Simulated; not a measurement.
# Os (P6_3/mmc, 2 atoms in the cell): optical mode 1 E2g against strain, fitted and tested on a withheld row

System: Os (P6_3/mmc, 2 atoms in the cell), 2 Os in the cell. From the study “Os (P6_3/mmc, 2 atoms in the cell): modes against uniaxial strain along c”.

Method: DFT LDA, scalar-relativistic, plane waves, PAW; PAW set soft_1. Settings shared by all rows: cutoff 420 eV. These are harmonic frequencies at zero temperature: anharmonic shifts, linewidths and thermal expansion are left out. Spin-orbit coupling is left out, which can matter for the heavy elements here. The PAW files were made for PBE; the program adapts parts of them to the functional of the run, but their partial waves stay those of PBE, an approximation that was not tested in this session. Only the zone centre was solved, so an instability at another wavevector cannot show here.

Optical modes are counted from below at rest and tracked from member to member by their patterns, and modes that stay within 0.3 cm⁻¹ of each other stand once; labels, where given, are those at rest; the edges not held and the atoms are relaxed in each cell; all runs use 18×18×12 k points and Methfessel-Paxton smearing of 0.2 eV.

Computed values, one withheld:

```csv
strain (%),optical mode 1 E2g (cm⁻¹)
-4,189.63
-3,184.72
-2,?
-1,173.63
0,168.51
1,163.66
2,159.01
3,154.38
4,149.75
```

Choose a law, fit it, and give the withheld optical mode 1 E2g (strain = -2 %).

**Law.** A mode that keeps its pattern shifts smoothly with strain, linearly at first; a cubic holds the slope and its change. In symbols, ω = c0 + c1 x + c2 x² + c3 x³, x in %, with optical mode 1 E2g in cm⁻¹.

**Fit.** Least squares on 8 rows gives c0 = 168.655, c1 = -5.0474, c2 = 0.073581 and c3 = 0.0032742.

```csv
strain (%),computed,fit,computed − fit
-4,189.63,189.812,-0.182
-3,184.72,184.371,0.349
-1,173.63,173.773,-0.143
0,168.51,168.655,-0.145
1,163.66,163.684,-0.024
2,159.01,158.881,0.129
3,154.38,154.263,0.117
4,149.75,149.852,-0.102
```

At zero strain the mode shifts by -5.05 cm⁻¹, or -2.99 %, for each percent of strain.

**Prediction.** At strain = -2 % the law predicts 179.018 cm⁻¹. The computed value is 179.12 cm⁻¹, 0.102 above the prediction (0.1 % of it). The row lies between fitted rows, so this is an interpolation. The miss is smaller than the rms residual of the fit, 0.172.

Measured cost of this study's runs, whether or not they are used above (LDA, Os, 2 atoms, cutoff 420 eV), all on 4 threads of Arm Neoverse V1, shared host:

| run | k-mesh | runs | wall time |
| --- | --- | --- | --- |
| cell relaxation | 9×9×6 | 1 | 2.2 s |
| cell relaxation | 18×18×10 | 1 | 6.3 s |
| cell relaxation | 18×18×12 | 9 | 7.1 to 21 s each |
| DFPT phonons | 18×18×12 | 9 | 23 to 24 s each |

[Logs are printed without paths, hosts, clocks, repeated set-up lines and the standing remarks that a program may print on its own settings, such as how far it seeks lower states.]

[Hosts, paths, dates, database ids (printed as entryN), source tags and the programs' standing remarks are cut or masked in the printed files.]
